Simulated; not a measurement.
## Charge state 0 of Tl_Ca in CaWO4 (C2/c)

Wanted: the geometry of Tl_Ca at charge 0 in CaWO4 (C2/c), and the states that it brings. We take a cell of 24 host atoms with 1 Ca taken out and 1 Tl put in.

Calculated with an electronic-structure code; plane-wave PAW DFT, LDA; relaxation and single points of a defect supercell.

## Step 1: Set-up

The cell holds 24 atoms: 3 Ca, 1 Tl, 4 W and 16 O. Its edges and angles: a = 6.573 Å, b = 6.573 Å, c = 10.187 Å, α = 112.2°, β = 112.2°, γ = 113.7°. It derives from CaWO4 (space group C2/c). Nearest the centre at fractional (0.374, 0.626, 0.375): Tl2 at 0.00 Å, O10 at 2.38 Å, O9 at 2.38 Å, O7 at 2.38 Å, O20 at 2.38 Å, O5 at 2.39 Å, O6 at 2.39 Å, O12 at 2.40 Å.

As a file:

```xyz
24
Lattice="3.5957 -5.5021 -0.0078 3.5957 5.5021 -0.0078 -7.0161 0.0000 7.3854" Properties=species:S:1:pos:R:3 pbc="T T T"
Ca    2.7187   -1.3891    0.9154
Tl    0.9647    1.3891    2.7617
W     2.7187    4.1993    0.9154
W     0.9647   -4.1993    2.7617
O     2.3846   -3.1756    2.4524
O    -0.4552   -3.1756    3.0711
O     1.2988    3.1756    1.2247
O     4.1386    3.1756    0.6061
O    -0.5892   -0.3782    2.4362
O     2.5186   -0.3782    3.0873
O     4.2727    0.3782    1.2410
O     1.1648    0.3782    0.5898
Ca   -0.7893   -1.3891    4.6081
Ca   -2.5434    1.3891    6.4544
W    -0.7893    4.1993    4.6081
W    -2.5434   -4.1993    6.4544
O    -1.1234   -3.1756    6.1451
O    -3.9633   -3.1756    6.7637
O    -2.2092    3.1756    4.9174
O     0.6306    3.1756    4.2987
O    -4.0973   -0.3782    6.1288
O    -0.9894   -0.3782    6.7800
O     0.7646    0.3782    4.9336
O    -2.3433    0.3782    4.2825
```

Screening for the image-charge correction: ε∞ = principal values (3.96, 4.14, 4.14), ε0 = principal values (10.50, 10.96, 19.48), computed on the host (DFPT, PBEsol, on the LDA cell), and a cell off the functional's own equilibrium shifts the ionic part.

The cell's shortest repeat is 6.6 Å.

The total moment is held at 1 μB.

## Step 2: Relaxation, LDA

Each atom starts 0.03 Å or so off its site in a random direction: a symmetric start keeps its symmetry, and would miss off-centre moves and Jahn–Teller distortions. Forces are taken at the zone centre alone. The electron count is odd, so at least one spin is unpaired; this run locks the moment at 1 μB.

q0_M1.relax/input.yaml reads:

```yaml
crystal:
  lattice:
    - [3.59573858, -5.50209943, -0.0077791]
    - [3.59573858, 5.50209943, -0.0077791]
    - [-3.50805369, 0.0, 3.69267605]
  atoms:
    - { symbol: Ca, position: [0.62623546, 0.37376454, 0.25] }
    - { symbol: Ca, position: [0.37376454, 0.62623546, 0.75] }
    - { symbol: W, position: [0.11839502, 0.88160498, 0.25] }
    - { symbol: W, position: [0.88160498, 0.11839502, 0.75] }
    - { symbol: O, position: [0.94548608, 0.36832202, 0.66689451] }
    - { symbol: O, position: [0.63167798, 0.05451392, 0.83310549] }
    - { symbol: O, position: [0.05451392, 0.63167798, 0.33310549] }
    - { symbol: O, position: [0.36832202, 0.94548608, 0.16689451] }
    - { symbol: O, position: [0.27474738, 0.2060116, 0.6607409] }
    - { symbol: O, position: [0.7939884, 0.72525262, 0.8392591] }
    - { symbol: O, position: [0.72525262, 0.7939884, 0.3392591] }
    - { symbol: O, position: [0.2060116, 0.27474738, 0.1607409] }
  supercell: [1, 1, 2]
  defects: [{ substitution: { at: 1, symbol: Tl } }]
basis:
  ecutwfc: 420
  xc_grid: 2
hamiltonian:
  xc: lda
  pseudopotentials: { kind: paw, paw: { folder: soft_1 }, xc_functional: pbe }
kpoints:
  mp_grid: { grid: [1, 1, 1] }
magnetization:
  spin_polarized: true
  initial_magnetization: 1
  spin_locking: { lock_magnetization: hard }
scf:
  occupations: { method: fixed }
  max_iter: 100
output:
  forces: true
  charged_corrections:
    epsilon: [[4.05, 0.0, -0.09], [0.0, 4.14, 0.0], [-0.09, 0.0, 4.05]]
    static_epsilon: [[16.9, 0.0, -3.92], [0.0, 10.5, 0.0], [-3.92, 0.0, 13.54]]
relax:
  f_tol: 0.02
  max_steps: 80
  random_displacement: { amplitude: 0.03, seed: 8989 }
checkpoint:
  write: "../q0_M1.relax.run"
  compress: false
  write_wavefunctions: true
  write_every: 100000
```

The run is started by

```console
$ dft run input.yaml --threads 4 --pin off --max-ram 15073MiB --backend cpu --events-out ev --progress --plain --runs-dir out
```

Numbers of over 12 decimals in the logs are rounded to 6 here.

Output:

```text
[... repeated set-up lines and file paths are left out, and long positions are rounded to six places ...]
Engine: dft, aarch64-unknown-linux-gnu
Pseudopotentials: kind: paw
Pseudopotential: Ca, paw, valence charge 10, recommended cutoff 420 eV (normal), soft_1/Ca.paw
Pseudopotential: Tl, paw, valence charge 13, recommended cutoff 420 eV (normal), soft_1/Tl.paw
Pseudopotential: W, paw, valence charge 14, recommended cutoff 420 eV (normal), soft_1/W.paw
Pseudopotential: O, paw, valence charge 6, recommended cutoff 420 eV (normal), soft_1/O.paw
Functional definition: SPW92
  exchange = slater_x
  correlation = pw_c
Crystal: 24 atoms, lattice volume = 291.625 Å³
Basis set: ecut = 420 eV, 5693 PW (Γ), exchange–correlation on 90×90×144 points (8 copies of the dense FFT grid, shifted against one another)
Bands: 122, of which v1, the nominal top of the filled ones, is band 98 counted from 1 (97 counted from 0)
Symmetry: 1 space group operations
k-points: 1
Non-local potential: Ca, projectors of the file, l = 0: 3, l = 1: 2, l = 2: 2
Non-local potential: Tl, projectors of the file, l = 0: 2, l = 1: 2, l = 2: 2, l = 3: 1
Non-local potential: W, projectors of the file, l = 0: 3, l = 1: 2, l = 2: 2, l = 3: 1
Non-local potential: O, projectors of the file, l = 0: 2, l = 1: 2, l = 2: 1
PAW form: soft (Blöchl's): semilocal exchange-correlation on the pseudo side does not see the compensation charge
PAW frozen core: Ca, regenerated for the run's functional, and the local potential with it (the file was generated under x = pbe(κ = 0.804, μ = 0.219515), c = pbe(β = 0.066725))
PAW frozen core: Tl, regenerated for the run's functional, and the local potential with it (the file was generated under x = pbe(κ = 0.804, μ = 0.219515), c = pbe(β = 0.066725))
PAW frozen core: W, regenerated for the run's functional, and the local potential with it (the file was generated under x = pbe(κ = 0.804, μ = 0.219515), c = pbe(β = 0.066725))
PAW frozen core: O, regenerated for the run's functional, and the local potential with it (the file was generated under x = pbe(κ = 0.804, μ = 0.219515), c = pbe(β = 0.066725))
PAW one-centre angular grid: Ca, 110 points (default); XC on 64 Gauss nodes
PAW one-centre angular grid: Tl, 590 points (default); XC on 64 Gauss nodes
PAW one-centre angular grid: W, 590 points (default); XC on 64 Gauss nodes
PAW one-centre angular grid: O, 110 points (default); XC on 64 Gauss nodes
Initial density: superposition of atomic densities (chi_scale 0.1, normalization cell, long waves kept (reshape's long-wave potential 0.04 eV rms))
Starting moments: Σ|m| = 1 μB on 24 of 24 sites
Initial wavefunctions: pseudopotential atomic-orbital guess
Functional: x = slater, c = lda
SCF iter   1: F=—  HF=-65906.891180 eV  |F-HF|=—  |Δ(HF+E_count)|=         —  Δρ=5.17e-2 (↑5.09e-2 ↓5.17e-2)  dr2=5.97e1  dr2_m=6.91e-2  M=1.000 μB ∫|m|=1.054 μB  β_m=0.30  ethr=3.10e-3  ⟨swp⟩=9.5  Hψ=771  notcnv=0  defer=40
preconditioner: auto → Resta (q_TF=auto, 2.551 Å⁻¹)  ε∞=4.7  [insulator: Δε(μ)=1.801 eV  Ē_g=14.222 eV  n_scr=74 (ndim 8)  ℏωp=27.2 eV  f_vac=0.000  ε∞_Penn≈4.7]
spin=Collinear: Resta preconditioning applied to the charge; magnetization (m = ρ↑ − ρ↓) channel mixes plain (no charge-response kernel on spin).
SCF iter   2: F=—  HF=-65895.821825 eV  |F-HF|=—  |Δ(HF+E_count)|=    1.11e1  Δρ=2.87e-2 (↑2.76e-2 ↓2.87e-2)  dr2=1.82e1  dr2_m=2.84e-2  M=1.000 μB ∫|m|=1.054 μB  β_m=0.45  ethr=3.10e-3  ⟨swp⟩=6.0  Hψ=720  notcnv=0  defer=39
SCF iter   3: F=—  HF=-65890.789951 eV  |F-HF|=—  |Δ(HF+E_count)|=    5.03e0  Δρ=1.01e-2 (↑1.01e-2 ↓1.01e-2)  dr2=1.58e0  dr2_m=3.78e-3  M=1.000 μB ∫|m|=1.058 μB  β_m=0.59  ethr=3.10e-3  ⟨swp⟩=4.5  Hψ=693  notcnv=0  defer=41
SCF iter   4: F=—  HF=-65890.216176 eV  |F-HF|=—  |Δ(HF+E_count)|=   5.74e-1  Δρ=3.47e-3 (↑3.44e-3 ↓3.47e-3)  dr2=1.86e-1  dr2_m=1.84e-4  M=1.000 μB ∫|m|=1.064 μB  β_m=0.69  ethr=8.12e-4  ⟨swp⟩=3.0  Hψ=389  notcnv=0  defer=44
SCF iter   5: F=—  HF=-65890.175082 eV  |F-HF|=—  |Δ(HF+E_count)|=   4.11e-2  Δρ=2.51e-3 (↑2.49e-3 ↓2.51e-3)  dr2=6.84e-2  dr2_m=1.96e-5  M=1.000 μB ∫|m|=1.065 μB  β_m=0.60  ethr=9.54e-5  ⟨swp⟩=3.0  Hψ=384  notcnv=0  defer=45
SCF iter   6: F=—  HF=-65890.163574 eV  |F-HF|=—  |Δ(HF+E_count)|=   1.15e-2  Δρ=7.02e-4 (↑7.02e-4 ↓7.02e-4)  dr2=4.99e-3  dr2_m=1.02e-5  M=1.000 μB ∫|m|=1.065 μB  β_m=0.74  ethr=3.51e-5  ⟨swp⟩=3.0  Hψ=332  notcnv=0  defer=45
SCF iter   7: F=—  HF=-65890.163521 eV  |F-HF|=—  |Δ(HF+E_count)|=   5.24e-5  Δρ=2.37e-4 (↑2.37e-4 ↓2.29e-4)  dr2=6.76e-4  dr2_m=1.06e-6  M=1.000 μB ∫|m|=1.064 μB  β_m=0.78  ethr=2.56e-6  ⟨swp⟩=2.0  Hψ=345  notcnv=0  defer=45
SCF iter   8: F=—  HF=-65890.163549 eV  |F-HF|=—  |Δ(HF+E_count)|=   2.77e-5  Δρ=1.18e-4 (↑1.18e-4 ↓1.18e-4)  dr2=1.55e-4  dr2_m=5.45e-8  M=1.000 μB ∫|m|=1.064 μB  β_m=0.71  ethr=3.47e-7  ⟨swp⟩=2.0  Hψ=339  notcnv=0  defer=45
SCF iter   9: F=—  HF=-65890.163537 eV  |F-HF|=—  |Δ(HF+E_count)|=   1.25e-5  Δρ=4.74e-5 (↑4.60e-5 ↓4.74e-5)  dr2=2.70e-5  dr2_m=2.47e-8  M=1.000 μB ∫|m|=1.064 μB  β_m=0.72  ethr=7.94e-8  ⟨swp⟩=2.0  Hψ=350  notcnv=0  defer=45
SCF iter  10: F=-65890.163536 eV  HF=-65890.163536 eV  |F-HF|=1.12e-7  |Δ(HF+E_count)|=   8.72e-7  Δρ=8.79e-6 (↑8.77e-6 ↓8.79e-6)  dr2=9.10e-7  dr2_m=1.41e-9  M=1.000 μB ∫|m|=1.064 μB  ethr=5.13e-9  ⟨swp⟩=3.5  Hψ=634  notcnv=0
SCF 1 converged in 10 iterations: F = -65890.163536 eV  dr2 = 9.10e-7
  greatest PAW one-centre occupation: 1.000 electrons in one spin orbital (limit 2), on the W atom at site 3 (counted from 0), in its partial waves of l = 0
relax step   1: F+E_penalty+E_count = -65890.16353555 eV  Δ(F+E_penalty+E_count) = +0.000e0 eV  max|allowed force component| = 2.978e0 eV/Å  Δτ_max = 0.0000 Å  (10 SCF iters, dr2 threshold 1.00e-5 eV, accepted)
[... the SCF cycles and remarks between the steps are left out from here to the last step ...]
relax step   2: F+E_penalty+E_count = -65890.53362806 eV  Δ(F+E_penalty+E_count) = -3.701e-1 eV  max|allowed force component| = 4.265e-1 eV/Å  Δτ_max = 0.1139 Å  (6 SCF iters, dr2 threshold 1.00e-4 eV, accepted)
relax step   3: F+E_penalty+E_count = -65890.58121972 eV  Δ(F+E_penalty+E_count) = -4.759e-2 eV  max|allowed force component| = 7.113e-1 eV/Å  Δτ_max = 0.2000 Å  (8 SCF iters, dr2 threshold 1.14e-5 eV, accepted)
relax step   4: F+E_penalty+E_count = -65890.62816050 eV  Δ(F+E_penalty+E_count) = -4.694e-2 eV  max|allowed force component| = 1.499e-1 eV/Å  Δτ_max = 0.0817 Å  (6 SCF iters, dr2 threshold 3.16e-5 eV, accepted)
relax step   5: F+E_penalty+E_count = -65890.63213644 eV  Δ(F+E_penalty+E_count) = -3.976e-3 eV  max|allowed force component| = 6.307e-2 eV/Å  Δτ_max = 0.0191 Å  (7 SCF iters, dr2 threshold 1.41e-6 eV, accepted)
relax step   6: F+E_penalty+E_count = -65890.63363988 eV  Δ(F+E_penalty+E_count) = -1.503e-3 eV  max|allowed force component| = 3.071e-2 eV/Å  Δτ_max = 0.0115 Å  (7 SCF iters, accepted)
SCF iter   1: F=—  HF=-65890.634366 eV  |F-HF|=—  |Δ(HF+E_count)|=         —  Δρ=2.95e-4 (↑2.88e-4 ↓2.95e-4)  dr2=5.30e-4  dr2_m=6.50e-6  M=1.000 μB ∫|m|=1.068 μB  β_m=0.30  ethr=5.23e-6  ⟨swp⟩=5.0  Hψ=483  notcnv=0  defer=45
SCF iter   2: F=—  HF=-65890.634303 eV  |F-HF|=—  |Δ(HF+E_count)|=   6.30e-5  Δρ=2.07e-4 (↑2.01e-4 ↓2.07e-4)  dr2=2.42e-4  dr2_m=3.41e-6  M=1.000 μB ∫|m|=1.068 μB  β_m=0.58  ethr=2.72e-7  ⟨swp⟩=1.0  Hψ=262  notcnv=0  defer=41
SCF iter   3: F=—  HF=-65890.634225 eV  |F-HF|=—  |Δ(HF+E_count)|=   7.80e-5  Δρ=7.39e-5 (↑7.21e-5 ↓7.39e-5)  dr2=4.96e-5  dr2_m=1.52e-7  M=1.000 μB ∫|m|=1.068 μB  β_m=0.54  ethr=1.24e-7  ⟨swp⟩=2.0  Hψ=369  notcnv=0  defer=32
SCF iter   4: F=—  HF=-65890.633901 eV  |F-HF|=—  |Δ(HF+E_count)|=   3.24e-4  Δρ=1.31e-5 (↑1.30e-5 ↓1.31e-5)  dr2=1.45e-6  dr2_m=5.44e-9  M=1.000 μB ∫|m|=1.068 μB  β_m=0.69  ethr=2.54e-8  ⟨swp⟩=2.0  Hψ=327  notcnv=0  defer=32
SCF iter   5: F=—  HF=-65890.633901 eV  |F-HF|=—  |Δ(HF+E_count)|=   1.34e-7  Δρ=5.08e-6 (↑4.90e-6 ↓5.08e-6)  dr2=2.69e-7  dr2_m=6.70e-10  M=1.000 μB ∫|m|=1.068 μB  β_m=0.72  ethr=7.42e-10  ⟨swp⟩=2.0  Hψ=363  notcnv=0  defer=32
SCF iter   6: F=-65890.633901 eV  HF=-65890.633901 eV  |F-HF|=6.47e-8  |Δ(HF+E_count)|=   1.49e-8  Δρ=2.91e-6 (↑2.86e-6 ↓2.91e-6)  dr2=9.00e-8  dr2_m=1.10e-10  M=1.000 μB ∫|m|=1.068 μB  ethr=5.13e-11  ⟨swp⟩=4.0  Hψ=698  notcnv=0
SCF 7 converged in 6 iterations: F = -65890.633901 eV  dr2 = 9.00e-8
relax step   7: F+E_penalty+E_count = -65890.63390119 eV  Δ(F+E_penalty+E_count) = -2.613e-4 eV  max|allowed force component| = 9.771e-3 eV/Å  Δτ_max = 0.0072 Å  (6 SCF iters, accepted)
NSCF: frozen V_eff on 1 k-points
the band table was solved once a step of the walk had ended and its energy, with any forces and stress, was formed, with the checks that follow a solve (1155 applications of the Hamiltonian). They found nothing against the state; [...]
SCF converged after 6 iterations
Stability checked in part: among states of this total moment the steps that led to this state did not find it unstable. No probe was made; neither looks for a lower state of another moment (fixed_total_moment; see scf.lower_state_search)
Magnetization: 1.0000 μB (98.0000 up, 97.0000 down)
Absolute magnetization: 1.0432 μB (∫|ρ↑−ρ↓|, with the PAW one-centre terms)
Spin contamination: 0.0003 ħ² per cell (⟨S²⟩ above its minimum at these occupations)
Per-site moments (μB) at R_I (Å): [(-0.000428602, 0.967139), (0.195530, 0.991416), (0.010083, 0.728863), [... 21 left out ...]
Free energy (F): -65890.633901 eV
Harris-Foulkes:  -65890.633901 eV  (|F-HF|=6.47e-8)
Internal energy: -65890.633901 eV  (E = F + TS)
E sigma→0 (E₀):  -65890.633901 eV
Fermi energy:    9.929454 (↑ 9.929454, ↓ 8.194413) eV
--- Per-component energies (eV) ---
  E_band       = -1294.287124
  E_kinetic    = 5395.701563
  E_local      = -11900.348633  (includes V_loc(G=0)·N_el)
  E_nonlocal   = 1399.169021
  E_hartree    = 4311.783456
  E_xc         = -2745.282549
  E_vxc        = -2962.041678  (∫ρ·V_xc dr)
  E_paw        = -48088.728385  (= ΣΔE_a)
  E_vpaw       = -1850.347041  (= ΣTr[D̂ρ^β])
  E_aug_tail   = 0.013333  (compensation charges beyond the density's cutoff)
  E_ewald      = -14266.333504
  E_core_change = 3.391798  (= ΣΔE_core)
  E_smearing   = -0.000000  (= −TS)
  E_closure    = 0.000000  (closes the sum)
  Σ components = -65890.633901   (vs F -65890.633901, Δ=0.00e0)
--- Forces (eV/Å), atoms counted from 1 ---
  atom   1  Ca    -0.00235584     0.00128387    -0.00045806
  atom   2  Tl    -0.00086247     0.00581970     0.00064662
  atom   3  W      0.00902324    -0.00900846     0.00080435
  atom   4  W     -0.00032776     0.00378477    -0.00011863
  atom   5  O     -0.00551482    -0.00528741     0.00036355
  atom   6  O      0.00719112    -0.00514437    -0.00179533
  atom   7  O      0.00051050     0.00266825     0.00053448
  atom   8  O     -0.00671495    -0.00239528     0.00434021
  atom   9  O     -0.00147608    -0.00126091     0.00270057
  atom  10  O      0.00233204    -0.00025155    -0.00281972
  atom  11  O     -0.00097270     0.00486374     0.00585283
  atom  12  O     -0.00348062    -0.00374126    -0.00020724
  atom  13  Ca     0.00220000    -0.00027900     0.00087069
  atom  14  Ca    -0.00095645     0.00526255     0.00019768
  atom  15  W     -0.00977041    -0.00855300    -0.00033347
  atom  16  W      0.00084420     0.00649856    -0.00044907
  atom  17  O      0.00605068     0.00344866    -0.00218149
  atom  18  O     -0.00543118     0.00266957     0.00318434
  atom  19  O      0.00533790    -0.00233886    -0.00383631
  atom  20  O     -0.00061924     0.00306929    -0.00172876
  atom  21  O      0.00280378    -0.00136088    -0.00194645
  atom  22  O     -0.00257342    -0.00154506     0.00276383
  atom  23  O      0.00339552    -0.00348764     0.00022657
  atom  24  O      0.00137461     0.00528008    -0.00662532
  max |Σ_I F_I| component: 1.41e-5 eV/Å
--- Band table (eV) ---
  k-point 0 ↑: bands = ["-65.3997", "-65.3993", "-65.3406", "-65.3146", [... 114 left out ...] "15.7339", "15.9812", "16.1258", "16.2757"]
  k-point 0 ↓: bands = ["-65.3885", "-65.3881", "-65.3162", "-65.2891", [... 114 left out ...] "15.7549", "16.0003", "16.1448", "16.2915"]
--- Relaxed structure (7 steps of the walk, 7 accepted, 0 SCFs on fresh bases) ---
  F+E_penalty+E_count = -65890.63390119 eV   max|allowed force component| = 9.771e-3 eV/Å
  atoms:
    - { symbol: Ca, position: [0.621364, 0.373269, 0.126732] }
    - { symbol: Tl, position: [0.375067, 0.626995, 0.375633] }
    - { symbol: W, position: [0.106654, 0.865567, 0.115652] }
    - { symbol: W, position: [0.886322, 0.115777, 0.375684] }
    - { symbol: O, position: [0.943857, 0.364729, 0.333125] }
    - { symbol: O, position: [0.637442, 0.058273, 0.418316] }
    - { symbol: O, position: [0.028161, 0.601755, 0.146654] }
    - { symbol: O, position: [0.357774, 0.945547, 0.076365] }
    - { symbol: O, position: [0.262302, 0.185211, 0.324684] }
    - { symbol: O, position: [0.816822, 0.739555, 0.426637] }
    - { symbol: O, position: [0.713298, 0.786685, 0.166383] }
    - { symbol: O, position: [0.195726, 0.269312, 0.071372] }
    - { symbol: Ca, position: [0.628727, 0.380652, 0.624578] }
    - { symbol: Ca, position: [0.374168, 0.627842, 0.875664] }
    - { symbol: W, position: [0.136538, 0.895338, 0.635667] }
    - { symbol: W, position: [0.870627, 0.131286, 0.875627] }
    - { symbol: O, position: [0.952257, 0.376055, 0.828843] }
    - { symbol: O, position: [0.625992, 0.049808, 0.922526] }
    - { symbol: O, position: [0.056556, 0.644272, 0.674999] }
    - { symbol: O, position: [0.400502, 0.973920, 0.604789] }
    - { symbol: O, position: [0.290336, 0.219082, 0.836743] }
    - { symbol: O, position: [0.782854, 0.711623, 0.914550] }
    - { symbol: O, position: [0.732606, 0.806186, 0.679901] }
    - { symbol: O, position: [0.215344, 0.288593, 0.584963] }
```

Run time: 12 s. Hardware: 4 threads of Arm Neoverse V2, shared host; peak memory 0.48 GiB; 43 s of CPU time.

The steps of the relaxation:

| step | energy less that of the first step (eV) | largest force component (eV/Å) |
| --- | --- | --- |
| 1 | 0.0000 | 2.9776 |
| 2 | -0.3701 | 0.4265 |
| 3 | -0.4177 | 0.7113 |
| 4 | -0.4646 | 0.1499 |
| 5 | -0.4686 | 0.0631 |
| 6 | -0.4701 | 0.0307 |
| 7 | -0.4704 | 0.0098 |

The atoms that moved most (Å, from the sites as typed, ahead of the random displacement, the mean shift of all atoms taken out):

```
atom      dx      dy      dz  length
 O20   0.066  -0.027   0.152   0.168
  O7  -0.065  -0.026  -0.151   0.167
 W16   0.000   0.125   0.000   0.125
 O10   0.082  -0.053   0.047   0.108
  O9  -0.082  -0.052  -0.047   0.108
 O18  -0.082  -0.001   0.039   0.091
 O17   0.082  -0.001  -0.039   0.091
 W15   0.037  -0.030   0.074   0.088
```

Final coordinates:

```xyz
24
Lattice="3.5957 -5.5021 -0.0078 3.5957 5.5021 -0.0078 -7.0161 0.0000 7.3854" Properties=species:S:1:pos:R:3 pbc="T T T"
Ca    2.6873   -1.3650    0.9282
Tl    0.9677    1.3861    2.7664
W     2.6844    4.1756    0.8466
W     0.9674   -4.2396    2.7668
O     2.3681   -3.1864    2.4501
O    -0.4333   -3.1866    3.0840
O     1.2361    3.1560    1.0782
O     4.1506    3.2340    0.5538
O    -0.6689   -0.4242    2.3944
O     2.6030   -0.4251    3.1388
O     4.2262    0.4038    1.2171
O     1.1714    0.4049    0.5235
Ca   -0.7526   -1.3649    4.6049
Ca   -2.5408    1.3957    6.4593
W    -0.7496    4.1750    4.6866
W    -2.5409   -4.0679    6.4590
O    -1.0390   -3.1703    6.1110
O    -4.0425   -3.1702    6.8079
O    -2.2159    3.2337    4.9797
O     0.6988    3.1550    4.4559
O    -4.0389   -0.3920    6.1757
O    -1.0428   -0.3919    6.7426
O     0.7628    0.4048    5.0093
O    -2.2921    0.4030    4.3162
```

The largest force component ends at 0.0098 eV/Å, within the tolerance of 0.02 eV/Å. The energy fell by 0.47 eV, counted from the randomly displaced start.

Neighbours of Tl2 at the end:

```
atom  distance (Å)
  O6         2.403
  O5         2.404
 O12         2.457
 O23         2.457
  O7         2.461
 O20         2.461
 O10         2.469
  O9         2.469
```

[end of part 1 of 2]

[Logs are printed without paths, hosts, clocks, repeated set-up lines and the standing remarks that a program may print on its own settings, such as how far it seeks lower states.]

[Hosts, paths, dates, database ids (printed as entryN), source tags and the programs' standing remarks are cut or masked in the printed files.]

[A defect's name tells the site on which it was built; relaxed atoms can leave that site.]

[For some hosts the program warned that the k-mesh of the response run may be too coarse for force constants and the static dielectric constant; such warnings are not shown here.]
